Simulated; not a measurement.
# How ZrSi2 absorbs and reflects light

What colour and refractive index does ZrSi2 have at this level of theory? The cell comes from an older database entry, whose edges can differ from later determinations, mostly by under a per cent.

Calculated with an electronic-structure code; DFT, PBE, plane-wave PAW, default files, scalar-relativistic, independent-particle optical response without local fields.

The database entry behind the starting cell differs from later determinations by our own check (a about 0.3 % long), so it need not match the best structure at ambient conditions.

### 1. The structure

It takes space group Cmcm (No. 63, orthorhombic). Conventional cell: a = 3.706 Å, b = 14.735 Å, c = 3.672 Å, α = 90.00°, β = 90.00°, γ = 90.00°. Nearest to Zr lie 10 Si at 2.72 to 2.97 Å. Nearest to Si lie 4 Si at 2.61 Å and 4 Zr at 2.81 to 2.83 Å. Si has 2 Si at 2.40 Å and 6 Zr at 2.72 to 2.97 Å nearest. Farther neighbours are not listed.

### 2. Ground state and bands

The self-consistent density comes first; it also tells whether there is a gap, which decides the occupations and the need for a Drude term.

This step: DFT, PBE, plane-wave PAW, default files, scalar-relativistic, ground state.

input.yaml reads:

```yaml
crystal:
  lattice:
    - [1.853, -7.3675, 0.0]
    - [1.853, 7.3675, 0.0]
    - [0.0, 0.0, 3.672]
  atoms:
    - { symbol: Zr, position: [0.1054, 0.8946, 0.25] }
    - { symbol: Zr, position: [0.8946, 0.1054, 0.75] }
    - { symbol: Si, position: [0.7504, 0.2496, 0.25] }
    - { symbol: Si, position: [0.2496, 0.7504, 0.75] }
    - { symbol: Si, position: [0.4478, 0.5522, 0.25] }
    - { symbol: Si, position: [0.5522, 0.4478, 0.75] }
kpoints:
  mp_grid: { grid: [6, 6, 6] }
  band_path:
    path:
      - [[0.0, 0.0, 0.0], [0.26581432, 0.26581432, 0.0], [0.0, 0.5, 0.0], [0.0, 0.5, 0.5], [0.26581432, 0.26581432, 0.5], [0.0, 0.0, 0.5], [0.0, 0.0, 0.0], [-0.5, 0.5, 0.0], [-0.26581432, 0.73418568, 0.0], [-0.26581432, 0.73418568, 0.5], [-0.5, 0.5, 0.5], [-0.5, 0.5, 0.0]]
      - [[0.0, 0.0, 0.5], [-0.5, 0.5, 0.5]]
    npoints: 5
scf:
  occupations: { method: fermi_dirac, width: 0.05 }
  n_extra_bands: 10
hamiltonian:
  xc: pbe
  pseudopotentials: { kind: paw }
output:
  forces: true
  stress: true
  populations: true
  write_bands: true
  write_density: true
  write_potential: true
  elf: true
  volumetric_format: npy
```

Command:

```
> dft run input.yaml --threads 4 --pin off --max-ram 8192MiB --backend cpu --events-out ev --progress --plain --runs-dir out
```

Numbers of over 12 decimals in the logs are rounded to 6 here.

The log of the run:

```text
basis.fft_grid_basis auto: the FFT boxes are laid along the combinations [[1, 1, 0], [0, 1, 0], [0, 0, 1]] of the cell's own vectors, 3.706, 7.597 and 3.672 Å long. The dense box has 25×54×25 points. Along the cell's own vectors, as sized, it would have 54×54×25, 2.16 times as many. Of the 8 symmetry operations that the crystal satisfies within crystal.symmetry.tolerance (time reversal apart; of a slab, those that ke [...]
scf.n_extra_bands = 10 over 20 filled bands (N_el = 40.0): the run solves 30 bands
Engine: dft, aarch64-unknown-linux-gnu
Pseudopotentials: kind: paw
Pseudopotential: Zr, paw, valence charge 12, recommended cutoff 420 eV (normal), Zr.paw
Pseudopotential: Si, paw, valence charge 4, recommended cutoff 420 eV (normal), Si.paw
Functional definition: PBE
  parameter kappa = 0.804
  parameter beta = 0.066725
  exchange = pbe_x(kappa = kappa, mu = beta*pi^2/3)
  correlation = pbe_c(beta = beta)
Crystal: 6 atoms, lattice volume = 100.260 Å³
Basis set: ecut = 420 eV, 1963 PW (Γ), FFT grids on a1+a2, a2, a3, exchange–correlation on 50×108×50 points (8 copies of the dense FFT grid, shifted against one another)
Bands: 30, of which v1, the nominal top of the filled ones, is band 20 counted from 1 (19 counted from 0)
Symmetry: 8 space group operations
Space group: Cmcm (ITA 63), of the structure as read, at distance tolerance 4.6e-5 Å
k-points: 52 of 216
Non-local potential: Zr, projectors of the file, l = 0: 3, l = 1: 2, l = 2: 2, l = 3: 2
Non-local potential: Si, projectors of the file, l = 0: 2, l = 1: 2, l = 2: 2
PAW form: soft (Blöchl's): semilocal exchange-correlation on the pseudo side does not see the compensation charge
PAW one-centre angular grid: Zr, 590 points (default); XC on 64 Gauss nodes
PAW one-centre angular grid: Si, 110 points (default); XC on 64 Gauss nodes
Initial density: superposition of atomic densities (neutral atoms: chi_scale 0, normalization atom), corrected by the library's trained network
Initial wavefunctions: pseudopotential atomic-orbital guess
Functional: x = pbe(κ = 0.804, μ = 0.219515), c = pbe(β = 0.066725)
SCF iter   1: F=—  HF=-10914.892407 eV  |F-HF|=—  |Δ(HF+E_count)|=         —  Δρ=2.73e-3  dr2=7.56e-3  ethr=1.77e-3  ⟨swp⟩=5.8  Hψ=7544  notcnv=0  defer=25
preconditioner: auto → Kerker (q_TF=auto, 2.341 Å⁻¹)  [metal: Δε(μ)=0.025 eV  Ē_g=7.472 eV  σ=0.050 eV  W_gap=0.12  n_scr=18 (ndim 8)  ℏωp=18.2 eV  f_vac=0.000  D(μ)=1.60/eV (n_scr^D=2)]
SCF iter   2: F=—  HF=-10914.892678 eV  |F-HF|=—  |Δ(HF+E_count)|=   2.72e-4  Δρ=1.45e-3  dr2=1.82e-3  ethr=1.89e-5  ⟨swp⟩=1.6  Hψ=2254  notcnv=0  defer=65
SCF iter   3: F=—  HF=-10914.893151 eV  |F-HF|=—  |Δ(HF+E_count)|=   4.73e-4  Δρ=3.16e-4  dr2=1.13e-4  ethr=4.55e-6  ⟨swp⟩=2.6  Hψ=2077  notcnv=0  defer=65
SCF iter   4: F=—  HF=-10914.893153 eV  |F-HF|=—  |Δ(HF+E_count)|=   2.02e-6  Δρ=5.03e-5  dr2=5.82e-6  ethr=2.82e-7  ⟨swp⟩=2.5  Hψ=2301  notcnv=0  defer=65
SCF iter   5: F=—  HF=-10914.893148 eV  |F-HF|=—  |Δ(HF+E_count)|=   4.71e-6  Δρ=1.69e-5  dr2=3.23e-7  ethr=1.46e-8  ⟨swp⟩=2.4  Hψ=2075  notcnv=0  defer=65
SCF iter   6: F=-10914.893148 eV  HF=-10914.893148 eV  |F-HF|=3.24e-9  |Δ(HF+E_count)|=   4.14e-8  Δρ=2.45e-6  dr2=1.00e-8  ethr=2.50e-10  ⟨swp⟩=12.3  Hψ=9958  notcnv=0
SCF 1 converged in 6 iterations: F = -10914.893148 eV  dr2 = 1.00e-8
  greatest PAW one-centre occupation: 0.996 electrons in one spin orbital (limit 2), on the Zr atom at site 1 (counted from 0), in its partial waves of l = 0
NSCF: frozen V_eff on 62 k-points
SCF converged after 6 iterations
Free energy (F): -10914.893148 eV
Harris-Foulkes:  -10914.893148 eV  (|F-HF|=3.24e-9)
Internal energy: -10914.880007 eV  (E = F + TS)
E sigma→0 (E₀):  -10914.886578 eV
Entropy (-TS):   -0.013141 eV (-2.190 meV/atom)
Fermi energy:    12.699828 eV
--- Per-component energies (eV) ---
  E_band       = -123.998482
  E_kinetic    = 836.523921
  E_local      = -1526.084020  (includes V_loc(G=0)·N_el)
  E_nonlocal   = 261.532651
  E_hartree    = 525.575565
  E_xc         = -550.071897
  E_vxc        = -577.083929  (∫ρ·V_xc dr)
  E_paw        = -7958.627903  (= ΣΔE_a)
  E_vpaw       = -170.036795  (= ΣTr[D̂ρ^β])
  E_aug_tail   = 0.000074  (compensation charges beyond the density's cutoff)
  E_ewald      = -2503.728399
  E_smearing   = -0.013141  (= −TS)
  E_closure    = 0.000000  (closes the sum)
  Σ components = -10914.893148   (vs F -10914.893148, Δ=0.00e0)
--- Forces (eV/Å), atoms counted from 1 ---
  atom   1  Zr     0.00000000     0.10537457     0.00000000
  atom   2  Zr     0.00000000    -0.10537457    -0.00000000
  atom   3  Si     0.00000000     0.05633516     0.00000000
  atom   4  Si     0.00000000    -0.05633516    -0.00000000
  atom   5  Si     0.00000000     0.19962627     0.00000000
  atom   6  Si     0.00000000    -0.19962627    -0.00000000
  max |Σ_I F_I| component: 2.78e-17 eV/Å
--- Stress (GPa, compression-positive) ---
        0.777635       0.000000       0.000000
        0.000000       1.239432       0.000000
        0.000000       0.000000       0.833375
  P = ⅓ Tr σ = 0.9501 GPa (9.501 kbar)
--- Band table (eV; the first three rows and the last of 52) ---
  k-point 0: bands = [... 16 lower, 10.2486, 10.3061, 10.3492, 12.5877, 13.7964, 14.0734, 14.0865, 14.2879, ... 6 higher]
  k-point 1: bands = [... 16 lower, 10.3568, 10.5834, 11.3753, 12.6866, 13.1484, 13.4871, 13.5462, 14.6926, ... 6 higher]
  k-point 2: bands = [... 16 lower, 10.6389, 10.7170, 11.9742, 12.4330, 12.6108, 13.1685, 14.6026, 14.6335, ... 6 higher]
  k-point 51: bands = [... 16 lower, 10.4716, 10.4716, 11.7691, 11.7691, 12.7169, 12.7169, 14.9654, 14.9654, ... 6 higher]
--- Löwdin populations: 6 sites ---
  site symbol       q [e]
     0     Zr     11.7869
     1     Zr     11.7869
     2     Si      4.0129
     3     Si      4.0129
     4     Si      4.0533
     5     Si      4.0533
  spilling = 0.007347 (of n_electrons = 40.000000)
```

It took 4.9 s on 4 threads of Arm Neoverse V1, shared host; peak memory 0.47 GiB; 18 s of CPU time.

Reading the cycles: dr2 is the Hartree energy of the density residual (eV), the measure of convergence; HF is the Harris–Foulkes estimate of the energy, which meets the free energy F at convergence.

Read-outs, printed or worked out from the files:

| Property | Result |
| --- | --- |
| free energy | -10914.8931 eV |
| Fermi energy | 12.70 eV |
| electrons | 40 |
| symmetry operations | 8 |
| pressure | 0.9501 GPa |
| volume | 100.3 Å³ |
| gap on the path | 0 eV |

There are states at the Fermi level within the smearing, so the occupations stay smeared and the carriers get a Drude term. The cell is left with a pressure of 1.0 GPa and forces up to 0.20 eV/Å, as it stands unrelaxed at this level.

Electronic bands along the path, in eV, zero at the Fermi level; # counts the bands kept:

```tsv
point	#9	#10	#11	#12	#13	#14	#15	#16
Γ	-2.45	-2.39	-2.35	-0.11	1.10	1.37	1.39	1.59
0.60 of the way	-2.18	-2.01	-1.45	-0.75	0.38	0.99	1.02	1.70
X	-1.59	-1.49	-0.95	-0.66	-0.14	0.87	1.06	1.56
0.40 of the way	-1.69	-1.47	-0.92	-0.67	-0.19	0.85	1.01	1.71
S	-1.84	-1.48	-0.88	-0.47	-0.46	0.85	0.92	2.08
0.40 of the way	-2.77	-2.65	-1.98	-1.57	0.60	1.30	1.90	2.65
R	-3.27	-3.27	-2.14	-2.14	2.15	2.15	3.08	3.08
0.40 of the way	-3.27	-3.27	-2.14	-2.14	2.13	2.13	3.03	3.03
A	-3.27	-3.27	-2.16	-2.16	2.08	2.08	2.93	2.93
0.60 of the way	-2.85	-2.85	-1.57	-1.57	0.31	0.31	2.80	2.80
Z	-1.92	-1.92	-0.08	-0.08	0.09	0.09	1.50	1.50
0.60 of the way	-2.33	-2.08	-1.08	-0.25	0.24	0.67	1.11	1.83
Γ	-2.45	-2.39	-2.35	-0.11	1.10	1.37	1.39	1.59
0.60 of the way	-2.50	-2.11	-1.53	-0.04	1.04	1.37	1.43	1.67
Y	-2.63	-1.96	-1.47	0.31	1.01	1.11	1.45	1.71
0.40 of the way	-2.37	-1.76	-0.24	-0.22	0.24	0.39	1.08	1.47
X1	-1.59	-1.49	-0.95	-0.66	-0.14	0.87	1.06	1.56
0.40 of the way	-2.53	-2.49	-1.86	-1.67	0.67	1.36	1.89	2.06
A1	-3.27	-3.27	-2.16	-2.16	2.08	2.08	2.93	2.93
0.40 of the way	-2.88	-2.88	-2.56	-2.56	1.93	1.93	2.33	2.33
T	-2.23	-2.23	-0.93	-0.93	0.02	0.02	2.27	2.27
0.40 of the way	-2.10	-1.94	-1.37	-0.99	0.52	1.26	1.31	1.76
Y	-2.63	-1.96	-1.47	0.31	1.01	1.11	1.45	1.71
jump to Z	-1.92	-1.92	-0.08	-0.08	0.09	0.09	1.50	1.50
0.60 of the way	-2.32	-2.32	-0.68	-0.68	0.02	0.02	2.34	2.34
T	-2.23	-2.23	-0.93	-0.93	0.02	0.02	2.27	2.27
```

ELF in the bc plane of the conventional cell at fractional x = 0.000, with atoms of Zr and Si within 0.2 Å of it. It is the smooth field of the valence electrons, not physical close to the nuclei.

Ten even steps from '0' (0.06) to '9' (0.80), each cell a mean:
```
211111269855775457788866886312356533788621
233212599533797534466533576300123216867941
233323699544798533456424476300012116835951
222111489744787445677644686311234325888831
111232248876654468888888886334567742566311
114798524664322488767887764467657984111112
127857831331001576433665434698534797322233
128736831221001575432554334699544798432333
116989722442101587545776544588535896211122
112566336775433478888888875456668863232111
```

Electrostatic potential energy in the bc plane of the conventional cell at fractional x = 0.000, with atoms of Zr and Si within 0.2 Å of it. With pseudopotentials it is smooth inside the atoms' cores, unlike the true potential.

Ten even steps from '0' (-56 eV) to '9' (15 eV), each cell a mean:
```
999988998645799999998754689999999997533689
999999997311589999998521269999999986100379
999999996201489999998510158999999985000279
999999997423689999998632479999999986201479
999878899767899999888876789999988998655789
997433689999999997556899999998645799988999
985100379999999984113799999997311589999999
984000379999999973003799999996200489999999
986201589999999985225899999997423689999999
998656789988999998778888899999867899877899
```

### 3. Spectrum

With the density converged, the vertical transitions are summed over the zone.

This step: DFT, PBE, plane-wave PAW, default files, scalar-relativistic, independent-particle optical response without local fields.

input.yaml, the sections that differ from step 2:

```yaml
kpoints:
  mp_grid: { grid: [6, 6, 6] }
scf:
  occupations: { method: fermi_dirac, width: 0.05 }
output:
  optics:
    e_range: [0, 20]
    de: 0.05
    sigma: 0.1
    drude_damping: 0.1
    nscf_kmesh: { grid: [6, 6, 6] }
    bands: { spectra_wanted_up_to: 20 }
# crystal, hamiltonian: as in step 2
```

The log of the run:

```text
[...]
Crystal: 6 atoms, lattice volume = 100.260 Å³
Basis set: ecut = 420 eV, 1963 PW (Γ), FFT grids on a1+a2, a2, a3
Bands: 26, of which v1, the nominal top of the filled ones, is band 20 counted from 1 (19 counted from 0)
[... 1 set-up line as in the run before ...]
[...]
k-points: 52 of 216
[...]
SCF iter   1: F=—  HF=-10914.892616 eV  |F-HF|=—  |Δ(HF+E_count)|=         —  Δρ=2.73e-3  dr2=7.57e-3  ethr=1.77e-3  ⟨swp⟩=6.3  Hψ=6936  notcnv=0
[...]
SCF iter   9: F=-10914.893255 eV  HF=-10914.893255 eV  |F-HF|=5.46e-12  |Δ(HF+E_count)|=  3.64e-12  Δρ=1.84e-8  dr2=3.45e-13  ethr=1.00e-12  ⟨swp⟩=3.1  Hψ=2816  notcnv=0
SCF 1 converged in 9 iterations: F = -10914.893255 eV  dr2 = 3.45e-13
[...]
NSCF: frozen V_eff on 52 k-points
WARN: output.optics: on 23 of the rows wanted, those up to 20.000 eV, the energy-loss function is not bounded in the bands left out, and is left empty along some axis. In full: what the bands over the 70 summed would add to eps1, eps2 and the energy-loss function is held between a lower and an upper bound (19 Lanczos steps). eps1, eps2 and their loss function (loss_summed_bands) are given on every row as the summed b [...]
SCF converged after 9 iterations
Free energy (F): -10914.893255 eV
[...]
Internal energy: -10914.880114 eV  (E = F + TS)
E sigma→0 (E₀):  -10914.886685 eV
Entropy (-TS):   -0.013141 eV (-2.190 meV/atom)
Fermi energy:    12.699837 eV
[...]
--- Band table (eV; the first three rows and the last of 52) ---
  k-point 0: bands = [... 16 lower, 10.2485, 10.3061, 10.3492, 12.5877, 13.7964, 14.0734, 14.0865, 14.2879, ... 2 higher]
  k-point 1: bands = [... 16 lower, 10.3568, 10.5834, 11.3753, 12.6866, 13.1484, 13.4871, 13.5462, 14.6927, ... 2 higher]
  k-point 2: bands = [... 16 lower, 10.6389, 10.7170, 11.9742, 12.4330, 12.6108, 13.1685, 14.6026, 14.6335, ... 2 higher]
  k-point 51: bands = [... 16 lower, 10.4716, 10.4716, 11.7691, 11.7691, 12.7169, 12.7169, 14.9654, 14.9654, ... 2 higher]
```

Wall time 3.4 min (4 threads); peak memory 1.6 GiB.

Numbers from this step:

- main peak of the optical conductivity above 1 eV, first axis: 5.183 eV
- Drude plasma energy, first axis: 3.867 eV
- bands summed: 70
- spectra valid up to: 23.18 eV
- program's estimate of the k-sum error in Im epsilon: 0.09 %
- electrons in the f-sum: 34.64

The Im ε has structure finer than the step of the table below, so its rows give means over 0.5 eV, whole bins alone (the curve runs from 0.3 to 17.1 eV). Peaks (eV: height): E ∥ x 2.15: 27.9; E ∥ y 2.25: 33.5; E ∥ z 1.60: 28.1, 3.90: 24.7.

Table of Im ε by photon energy; means over each step:

```tsv
photon energy (eV)	E ∥ x	E ∥ y	E ∥ z
1.0	40.2	26.6	22.7
1.5	23.1	26.6	26.0
2.0	27.1	29.0	24.4
2.5	21.2	30.9	21.8
3.0	19.0	25.8	22.0
3.5	19.7	18.4	21.5
4.0	17.6	14.4	23.3
4.5	16.3	13.5	18.5
5.0	15.9	16.1	15.0
5.5	12.1	12.9	13.4
6.0	9.82	11.6	11.0
6.5	8.44	9.98	7.94
7.0	6.44	6.63	6.09
7.5	4.55	5.11	4.56
8.0	3.57	3.98	3.27
8.5	2.82	2.93	2.48
9.0	2.48	2.22	2.04
9.5	2.07	1.88	1.55
10.0	1.59	1.41	1.26
10.5	1.22	1.14	1.03
11.0	1.000	0.980	0.850
11.5	0.757	0.807	0.677
12.0	0.604	0.651	0.557
12.5	0.499	0.475	0.461
13.0	0.492	0.387	0.392
13.5	0.365	0.319	0.325
14.0	0.282	0.264	0.277
14.5	0.235	0.236	0.231
15.0	0.200	0.198	0.200
15.5	0.174	0.176	0.209
16.0	0.151	0.155	0.184
16.5	0.125	0.134	0.157
```

Table of Re ε by photon energy:

```tsv
photon energy (eV)	E ∥ x	E ∥ y	E ∥ z
1	-5.84	25.5	11.4
2	7.11	18.6	10.2
3	3.68	-2.10	7.26
4	-0.781	-2.21	-1.64
5	-4.18	-2.24	-5.31
6	-6.45	-5.82	-8.22
7	-7.25	-7.35	-7.39
8	-5.40	-5.63	-5.82
9	-3.94	-4.17	-4.27
10	-3.28	-3.24	-3.13
11	-2.49	-2.35	-2.34
12	-1.77	-1.84	-1.72
13	-1.29	-1.29	-1.25
14	-0.916	-0.888	-0.857
15	-0.597	-0.588	-0.521
16	-0.333	-0.320	-0.305
17	-0.118	-0.117	-0.104
```

Values under 1 per cm are given as 1. Absorption coefficient against photon energy:

```tsv
photon energy (eV)	E ∥ x (1/cm)	E ∥ y (1/cm)	E ∥ z (1/cm)
1.00	4.8e5	2.4e5	2.6e5
2.00	6.4e5	5.6e5	5.6e5
3.00	8.5e5	1.1e6	8.7e5
4.00	1.2e6	1.2e6	1.4e6
5.00	1.6e6	1.6e6	1.6e6
6.00	1.8e6	1.9e6	2.0e6
7.00	2.1e6	2.1e6	2.1e6
8.00	2.0e6	2.0e6	2.0e6
9.00	1.9e6	1.9e6	1.9e6
10.00	1.9e6	1.9e6	1.8e6
11.00	1.8e6	1.7e6	1.7e6
12.00	1.6e6	1.7e6	1.6e6
13.00	1.5e6	1.5e6	1.5e6
14.00	1.4e6	1.4e6	1.3e6
15.00	1.2e6	1.2e6	1.1e6
16.00	9.6e5	9.4e5	9.3e5
17.00	6.4e5	6.5e5	6.4e5
```

The reflectivity at normal incidence has structure finer than the step of the table below, so its rows give means over 0.5 eV, whole bins alone (the curve runs from 0.3 to 17.1 eV). Peaks (eV: height): E ∥ x 2.25: 57.0, 5.40: 61.5, 8.25: 67.7, 12.25: 74.3, 13.70: 74.8; E ∥ y 2.90: 59.4, 12.70: 75.9; E ∥ z 1.60: 54.6, 12.25: 74.7.

The reflectivity at normal incidence by photon energy; means over each step:

```tsv
photon energy (eV)	E ∥ x (%)	E ∥ y (%)	E ∥ z (%)
1.0	65.9	54.2	51.8
1.5	52.6	53.7	53.2
2.0	55.3	55.0	52.5
2.5	53.3	57.7	51.0
3.0	49.9	59.0	51.4
3.5	52.7	55.7	51.8
4.0	52.2	51.4	57.0
4.5	53.2	47.5	58.4
5.0	55.8	52.7	57.6
5.5	60.0	55.6	58.7
6.0	59.1	57.0	63.2
6.5	59.5	60.0	64.6
7.0	65.1	65.9	66.7
7.5	65.7	65.0	68.5
8.0	66.8	66.8	70.8
8.5	65.6	68.9	70.8
9.0	64.9	69.2	71.1
9.5	65.9	69.2	72.3
10.0	68.8	71.2	72.4
10.5	70.1	71.5	72.8
11.0	70.9	70.1	72.9
11.5	72.9	71.5	73.8
12.0	73.3	72.5	74.1
12.5	72.7	75.3	73.9
13.0	69.4	75.1	73.8
13.5	73.6	75.4	73.6
14.0	74.3	74.9	73.0
14.5	73.7	73.0	72.8
15.0	72.8	72.7	70.2
15.5	70.8	69.8	63.9
16.0	68.6	67.2	61.8
16.5	65.8	63.8	58.9
```

Table of refractive index n and extinction k by photon energy:

```tsv
photon energy (eV)	n, E ∥ x	k, E ∥ x	n, E ∥ y	k, E ∥ y
1	4.10	4.76	5.58	2.39
2	4.14	3.17	5.11	2.75
3	3.39	2.79	3.44	3.73
4	2.91	3.04	2.45	2.86
5	2.49	3.22	2.74	3.13
6	1.64	3.02	1.88	3.06
7	1.09	2.90	1.07	2.92
8	0.728	2.44	0.797	2.50
9	0.606	2.07	0.512	2.10
10	0.426	1.86	0.383	1.84
11	0.313	1.61	0.320	1.57
12	0.231	1.35	0.244	1.38
13	0.207	1.15	0.166	1.15
14	0.146	0.968	0.137	0.952
15	0.128	0.784	0.125	0.777
16	0.127	0.591	0.131	0.581
17	0.144	0.372	0.155	0.375
```

Optical constants at common wavelengths, from n + ik = √ε:

```tsv
wavelength (nm)	n x	k x	R (%) x	1/α x	n y	k y	R (%) y	1/α y
1550	4.89	5.535	70.1	22 nm	5.40	2.309	53.4	53 nm
800	4.10	2.706	50.8	24 nm	5.10	2.573	53.5	25 nm
633	4.16	3.189	54.8	16 nm	5.07	2.692	54.0	19 nm
405	3.41	2.779	49.8	12 nm	3.33	3.705	59.0	8.7 nm
308	2.89	3.032	52.5	8.1 nm	2.45	2.837	50.9	8.6 nm
248	2.50	3.224	55.9	6.1 nm	2.75	3.125	53.8	6.3 nm
193	1.49	2.850	58.4	5.4 nm	1.70	2.978	57.9	5.2 nm
```

In reflection the computed colour is light grey: x = 0.314, y = 0.334, luminous reflectivity 55 %.

### 4. What came out

```json
{
  "gap on the path": "0 eV",
  "main peak of the optical conductivity above 1 eV, first axis": "5.18 eV",
  "Drude plasma energy, first axis": "3.87 eV"
}
```

What this shows: At this level (PBE, independent particles) ZrSi2 is a metal with a Drude plasma energy of 3.9 eV along x, 2.6 eV along y and 4.2 eV along z; it reflects 57 % at 550 nm for E ∥ x. Along x the bare Drude plasma energy is 3.9 eV; Re ε first rises through zero at 1.29 eV, far lower, because interband transitions screen the carriers. Im ε is 24 there, so the loss peak at that energy is weak. In reflection the computed colour is light grey: x = 0.314, y = 0.334, luminous reflectivity 55 %. In the base run ε includes the program's bounded estimate of what the bands above those summed add. The carriers' damping of 0.1 eV is typed, not computed; at 0.8 eV the carriers give 5 % of Im ε along the first axis; the rest comes from the sum over bands, which at low energy also holds close bands and the noise of the mesh. The Fermi-Dirac width of 0.05 eV acts as an electron temperature of 580 K in the carriers' term. Besides steps told in other documents, this task had 1 step that ran out of time; those not told in a step above aren't shown.

[Logs are printed without paths, hosts, clocks, repeated set-up lines and the standing remarks that a program may print on its own settings, such as how far it seeks lower states.]

[Hosts, paths, dates, database ids (printed as entryN), source tags and the programs' standing remarks are cut or masked in the printed files.]
